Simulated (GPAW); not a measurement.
# MoS2: accuracy against cost in an optics calculation

Aim: the k-mesh of the sum at mesh points that the static response and the spectrum of MoS2 need.

Method: DFT, PBE, plane-wave PAW (GPAW data sets), scalar-relativistic, RPA, optical limit, in GPAW 26.7.0.

The database entry behind the starting cell differs from later determinations by our own check (about 0.3 % long), so it need not match the best structure at ambient conditions.

## Step 1: The structure

Symmetry: P6_3/mmc, No. 194, hexagonal system. The conventional cell has a = 3.169 Å, b = 3.169 Å, c = 12.324 Å, α = 90.00°, β = 90.00°, γ = 120.00°. Nearest to Mo lie 6 S at 2.41 Å. Nearest to S lie 3 Mo at 2.41 Å. Farther neighbours and most contacts between anions are not listed.

## Step 2: Ground state

First the ground state: is it a metal or has it a gap?

Input file gs.py:

```python
from ase import Atoms
from ase.dft.bandgap import bandgap
from gpaw import GPAW, PW, FermiDirac

atoms = Atoms(['Mo', 'Mo', 'S', 'S', 'S', 'S'],
              cell=[[3.169000000004, 0.000000000000, 0.000000000000],
                    [-1.584500000002, 2.744434504596, 0.000000000000],
                    [0.000000000000, 0.000000000000, 12.324000000000]],
              scaled_positions=[[0.666666666667, 0.333333333333, 0.750000000000],
                                [0.333333333333, 0.666666666667, 0.250000000000],
                                [0.666666666667, 0.333333333333, 0.377000000000],
                                [0.333333333333, 0.666666666667, 0.877000000000],
                                [0.666666666667, 0.333333333333, 0.123000000000],
                                [0.333333333333, 0.666666666667, 0.623000000000]],
              pbc=[True, True, True])
atoms.calc = GPAW(mode=PW(550), xc='PBE', kpts={'size': (9, 9, 2), 'gamma': True},
                  occupations=FermiDirac(0.05), maxiter=150, txt='gs.txt')
print('energy (eV)', atoms.get_potential_energy())
print('Fermi level (eV)', atoms.calc.get_fermi_level())
print('valence electrons', atoms.calc.get_number_of_electrons())
print('gap (eV)', bandgap(atoms.calc, output=None)[0])
print('direct gap (eV)', bandgap(atoms.calc, direct=True, output=None)[0])
atoms.calc.write('gs.gpw')
```

On the command line:

```console
$ OMP_NUM_THREADS=1 python gs.py
```

Numbers of over 12 decimals in the logs are rounded to 6 here.

Output:

```text
__  _  _
 | _ |_)|_||  |
 |__||  | ||/\| - 26.7.0

Versions:
  Python: 3.12.14
  ASE:    3.29.0
  Numpy:  2.5.5
  Scipy:  1.18.1
  Libxc:  7.0.0

Input parameters:
  mode=PW(ecut=550.0),
  kpts=MonkhorstPack(size=(9, 9, 2), gamma=True),
  maxiter=150,
  occupations=Occupations(name='fermi-dirac', width=0.05, fixmagmom=False),
  xc=XC(name='PBE')

Diagonalizing LCAO Hamiltonian
Converting LCAO to pw mode

        S

[...]
|         33 |        10.600 |     0.000 |
|        ... |               |           |
|         35 |        13.867 |     0.000 |

Gap: 0.955 eV
Transition (v -> c):
  (s=0, k=0, n=25, [0.00, 0.00, 0.00]) -> (s=0, k=8, n=26, [0.33, -0.11, 0.00])
Direct/indirect transitions are different
Direct gap: 1.637 eV
Transition at: (s=0, k=12, n=25, [0.33, 0.33, 0.00])

--- standard output ---
energy (eV) -44.145692
Fermi level (eV) 8.579527
valence electrons 52.0
gap (eV) 0.954849
direct gap (eV) 1.637309
[key lines of the parts left out:]
Converged in 10 steps
Free energy:     -44.145694
dipole moment: (0.000001, 0.000002, 0.000007)  # |e|*Ang
```

Elapsed: 51 s, on 1 thread of Arm Neoverse V2, shared host; peak memory 0.22 GiB.

There is a gap, 0.95 eV on this mesh (points off the mesh can give less), so no carriers' term is needed.

## Step 3: Bands for the response

At the fixed density, many empty bands are solved on the mesh of the response, since the spectrum sums over them.

Input file nscf.py:

```python
from ase.dft.bandgap import bandgap
from gpaw import GPAW, FermiDirac

calc = GPAW('gs.gpw').fixed_density(kpts={'size': (12, 12, 3), 'gamma': True}, nbands=89, convergence={'bands': 83},
                                    occupations=FermiDirac(0.001), txt='nscf.txt')
print('gap (eV)', bandgap(calc, output=None)[0])
print('direct gap (eV)', bandgap(calc, direct=True, output=None)[0])
print('top band over the Fermi level (eV)', min(calc.get_eigenvalues(kpt=k)[82] for k in range(len(calc.get_ibz_k_points()))) - calc.get_fermi_level())
calc.write('full.gpw', mode='all')
```

On the command line:

```console
$ OMP_NUM_THREADS=1 python nscf.py
```

Output:

```text
Diagonalizing LCAO Hamiltonian
Converting LCAO to pw mode
convergence criteria:
- Maximum integral of absolute [eigenst]ate change: 4e-08 eV^2 / valence electron
maximum number of iterations: 150

SCF iterations
|iter     |      energy | eigst |  dens |
|iter:   1||             | +3.52 |       |
|iter:   2||             | +2.32 |       |
|iter:   3||             | +1.41 |       |
[...]
|iter:  18||             | -6.72 |       |
|iter:  19||             | -7.10 |       |
|iter:  20||             | -7.42c|       |
SCF steps: 20
  __  _  _
 | _ |_)|_||  |
 |__||  | ||/\| - 26.7.0

Versions:
  Python: 3.12.14
  ASE:    3.29.0
  Numpy:  2.5.5
  Scipy:  1.18.1
  Libxc:  7.0.0

Input parameters:
  mode=PW(ecut=550.0),
  convergence={'bands': 83},
  gpts=array([18, 18, 70]),
  kpts=MonkhorstPack(size=(12, 12, 3), gamma=True),
  maxiter=150,
  nbands=89,
  occupations=Occupations(name='fermi-dirac', width=0.001, fixmagmom=False),
  parallel={},
  xc=XC(name='PBE')

--- standard output ---
gap (eV) 0.880922
direct gap (eV) 1.637309
top band over the Fermi level (eV) 27.784041
```

Elapsed: 8 min, on 1 thread; peak memory 0.46 GiB.

## Step 4: Dielectric function, RPA

Local fields let the induced charge screen the field inside the cell, which as a rule lowers ε, most along directions where the density is uneven.

Input file df.py:

```python
from gpaw.response.df import DielectricFunction

df = DielectricFunction('full.gpw', frequencies={'type': 'nonlinear', 'domega0': 0.03, 'omega2': 8},
                        ecut=70,
                        eta=0.12,
                        nbands=83,
                        txt='df.txt')
for direction in ['x', 'z']:
    df.get_dielectric_function(xc='RPA', direction=direction, filename=f'df_{direction}.csv')
```

On the command line:

```console
$ OMP_NUM_THREADS=1 python df.py
```

Output:

```text
Using integrator: PointIntegrator
NonLinearFrequencyDescriptor(from 0.000 to 91.912 eV, 533 points)
Nonperiodic BCs:  [False False False]
Using integrator: PointIntegrator
NonLinearFrequencyDescriptor(from 0.000 to 91.912 eV, 533 points)
Nonperiodic BCs:  [False False False]

Calculating chi0 body with:
    Ground state adapter containing:
    Number of spins: 1
    Number of kpoints: 432
    Number of irreducible kpoints: 50
    Number of completely occupied states: 26
    Number of partially occupied states: 26

    Linear response parametrization:
    q_c: [0.0, 0.0, 0.0]
[...]
Calculating chi0 optical extensions with:
    Ground state adapter containing:
    Number of spins: 1
    Number of kpoints: 432
    Number of irreducible kpoints: 50
    Number of completely occupied states: 26
    Number of partially occupied states: 26

    Linear response parametrization:
    Number of frequency points: 533
    Planewave cutoff: 70.0
    Number of bands: 83
    Number of planewaves: 149
    Broadening (eta): 0.12
Integrating chi0 head and wings.

Symmetries of q_c:
    Direct symmetries (Uq -> q): 12
    Indirect symmetries (TUq -> q): 0
In total 12 allowed symmetries.

50 groups of equivalent kpoints. 88.425926% reduction.

Integral kind: spectral function wings
```

The job ended after 77 s (1 thread; peak memory 0.82 GiB).

Values under the direct gap are tails of Lorentzian lines. Table of Im ε by photon energy; read off at these points:

| photon energy (eV) | E ∥ x | E ∥ z |
| --- | --- | --- |
| 0.000 | 0 | 0 |
| 0.250 | 0.0714 | 0.0144 |
| 0.500 | 0.151 | 0.0300 |
| 0.750 | 0.251 | 0.0484 |
| 1.000 | 0.395 | 0.0721 |
| 1.250 | 0.652 | 0.105 |
| 1.500 | 1.42 | 0.159 |
| 1.750 | 3.41 | 0.260 |
| 2.000 | 4.99 | 0.524 |
| 2.250 | 9.46 | 1.61 |
| 2.500 | 14.9 | 4.72 |
| 2.750 | 20.7 | 4.76 |
| 3.000 | 23.1 | 3.39 |
| 3.250 | 19.2 | 3.68 |
| 3.500 | 14.4 | 2.83 |
| 3.750 | 13.5 | 2.75 |
| 4.000 | 14.5 | 3.28 |
| 4.250 | 13.8 | 2.64 |
| 4.500 | 11.8 | 2.58 |
| 4.750 | 11.0 | 2.30 |
| 5.000 | 9.20 | 2.24 |
| 5.250 | 9.42 | 2.48 |
| 5.500 | 8.97 | 2.53 |
| 5.750 | 7.36 | 2.42 |
| 6.000 | 6.50 | 2.84 |
| 6.250 | 5.86 | 2.69 |
| 6.500 | 5.76 | 2.46 |
| 6.750 | 5.07 | 2.83 |
| 7.000 | 4.48 | 3.08 |
| 7.250 | 4.22 | 3.52 |
| 7.500 | 3.71 | 4.01 |
| 7.750 | 3.53 | 4.20 |
| 8.000 | 2.64 | 3.25 |
| 8.250 | 2.06 | 3.33 |
| 8.500 | 1.88 | 2.84 |
| 8.750 | 2.12 | 3.12 |
| 9.000 | 2.38 | 4.06 |
| 9.250 | 3.12 | 5.38 |
| 9.500 | 2.81 | 7.01 |
| 9.617 | 3.19 | 7.43 |
| 9.750 | 3.70 | 7.11 |
| 10.000 | 3.91 | 7.20 |
| 10.250 | 3.89 | 7.15 |
| 10.500 | 4.07 | 6.71 |
| 10.591 | 4.19 | 6.17 |
| 10.750 | 3.96 | 5.53 |
| 11.000 | 3.88 | 5.68 |
| 11.250 | 4.12 | 5.78 |
| 11.500 | 3.37 | 5.46 |
| 11.750 | 2.76 | 5.46 |
| 12.000 | 2.88 | 4.50 |
| 12.250 | 2.68 | 3.77 |
| 12.500 | 2.34 | 3.64 |
| 12.750 | 2.35 | 3.25 |
| 13.000 | 2.48 | 2.99 |
| 13.250 | 2.23 | 2.22 |
| 13.500 | 1.78 | 1.85 |
| 13.750 | 1.83 | 1.78 |

The Im ε (E ∥ x) has its highest peak at 3.02 eV. 

## Step 5: K-mesh of the sum at mesh points

A plain sum over mesh points converges slowly, because sharp features of the joint density of states are sampled at few places.

Changes to df.py since step 4:

```diff
@@ -7,3 +7,3 @@
                         txt='df.txt')
-for direction in ['x', 'z']:
+for direction in ['x']:
     df.get_dielectric_function(xc='RPA', direction=direction, filename=f'df_{direction}.csv')
```

Each run of this series follows a band step on its own mesh, and only the first axis is run.

| k-mesh of the sum at mesh points | electronic dielectric constant ε∞ along x | against the last (%) | curve against the last (%) | time | memory (GiB) |
| --- | --- | --- | --- | --- | --- |
| 6×6×1 | 13.95 | +2.36 | 20.9 | 79 s | 0.8 |
| 6×6×2 | 13.94 | +2.28 | 15.7 | 2.6 min | 0.8 |
| 9×9×2 | 13.69 | +0.45 | 8.3 | 4.6 min | 0.81 |
| 12×12×3 | 13.63 | +0.05 | 4.7 | 9.3 min | 0.82 |
| 15×15×3 | 13.62 | +0.00 | 0.0 | 14 min | 0.82 |

The curve's departure is the area between Im ε of a run and of the last, over the area under the last, as far as both reach. Times are for 1 thread of Arm Neoverse V2, shared host, the bands' step included.

The Im ε has structure finer than the step of the table below, so its rows give means over 0.5 eV, whole bins alone (the curve runs from 0 to 14.0 eV). Peaks (eV: height): 6×6×1 1.77: 7.98, 3.30: 26.9, 4.20: 16.5, 5.27: 14.1; 9×9×2 3.14: 22.5, 4.24: 17.0, 10.45: 5.05; 15×15×3 2.98: 23.4.

The runs together. Im ε against photon energy; means over each step:

| photon energy (eV) | 6×6×1 | 9×9×2 | 15×15×3 |
| --- | --- | --- | --- |
| 0.5 | 0.187 | 0.159 | 0.153 |
| 1.0 | 0.578 | 0.441 | 0.407 |
| 1.5 | 4.13 | 2.27 | 1.55 |
| 2.0 | 5.62 | 4.49 | 5.82 |
| 2.5 | 12.4 | 15.9 | 14.8 |
| 3.0 | 19.8 | 21.5 | 21.7 |
| 3.5 | 20.0 | 15.4 | 15.3 |
| 4.0 | 12.0 | 13.1 | 13.7 |
| 4.5 | 9.70 | 13.3 | 12.4 |
| 5.0 | 10.9 | 9.48 | 9.82 |
| 5.5 | 10.3 | 8.10 | 8.42 |
| 6.0 | 6.89 | 7.02 | 6.77 |
| 6.5 | 4.92 | 5.51 | 5.48 |
| 7.0 | 4.83 | 4.59 | 4.62 |
| 7.5 | 3.01 | 3.84 | 3.84 |
| 8.0 | 2.61 | 2.61 | 2.65 |
| 8.5 | 2.08 | 2.04 | 2.03 |
| 9.0 | 3.11 | 2.49 | 2.48 |
| 9.5 | 3.05 | 3.09 | 3.19 |
| 10.0 | 3.68 | 3.69 | 3.73 |
| 10.5 | 4.01 | 4.60 | 4.22 |
| 11.0 | 4.37 | 3.36 | 3.76 |
| 11.5 | 2.58 | 3.54 | 3.50 |
| 12.0 | 2.92 | 3.02 | 2.83 |
| 12.5 | 2.44 | 2.54 | 2.53 |
| 13.0 | 2.49 | 2.06 | 2.17 |
| 13.5 | 2.30 | 1.95 | 1.92 |

From 9×9×2 on, the result stays within 1 % of the last run, at 33 % of its time. The whole curve is within 5 % from 12×12×3 on.

## Step 6: What came out

* k-mesh of the sum at mesh points: 9×9×2 (13.69, 4.6 min)

**Reading.** Settings that hold the static response within 1 %: k-mesh of the sum at mesh points: 9×9×2. The cheapest run is off by 2.4 %. For the whole curve within 5 %: k-mesh of the sum at mesh points: 12×12×3. The other settings weren't varied here. Convergence concerns the numerics only. Excitons and phonon-assisted transitions are missing; PBE gaps are as a rule too small, which pulls the onset down and ε∞ up. The sum runs over mesh points, so small or evenly spaced maxima can still be ripples of the mesh. In this version of GPAW the matrix elements of the optical limit are incomplete, which can lower ε − 1 by up to a tenth where first-row anions or d states rule, and shift it by more in d metals.

[Machine, clock and banner lines and Python warnings are left out of the logs.]

[Logs are printed without paths, hosts, clocks, repeated set-up lines and the standing remarks that a program may print on its own settings, such as how far it seeks lower states.]

[Hosts, paths, dates, database ids (printed as entryN), source tags and the programs' standing remarks are cut or masked in the printed files.]
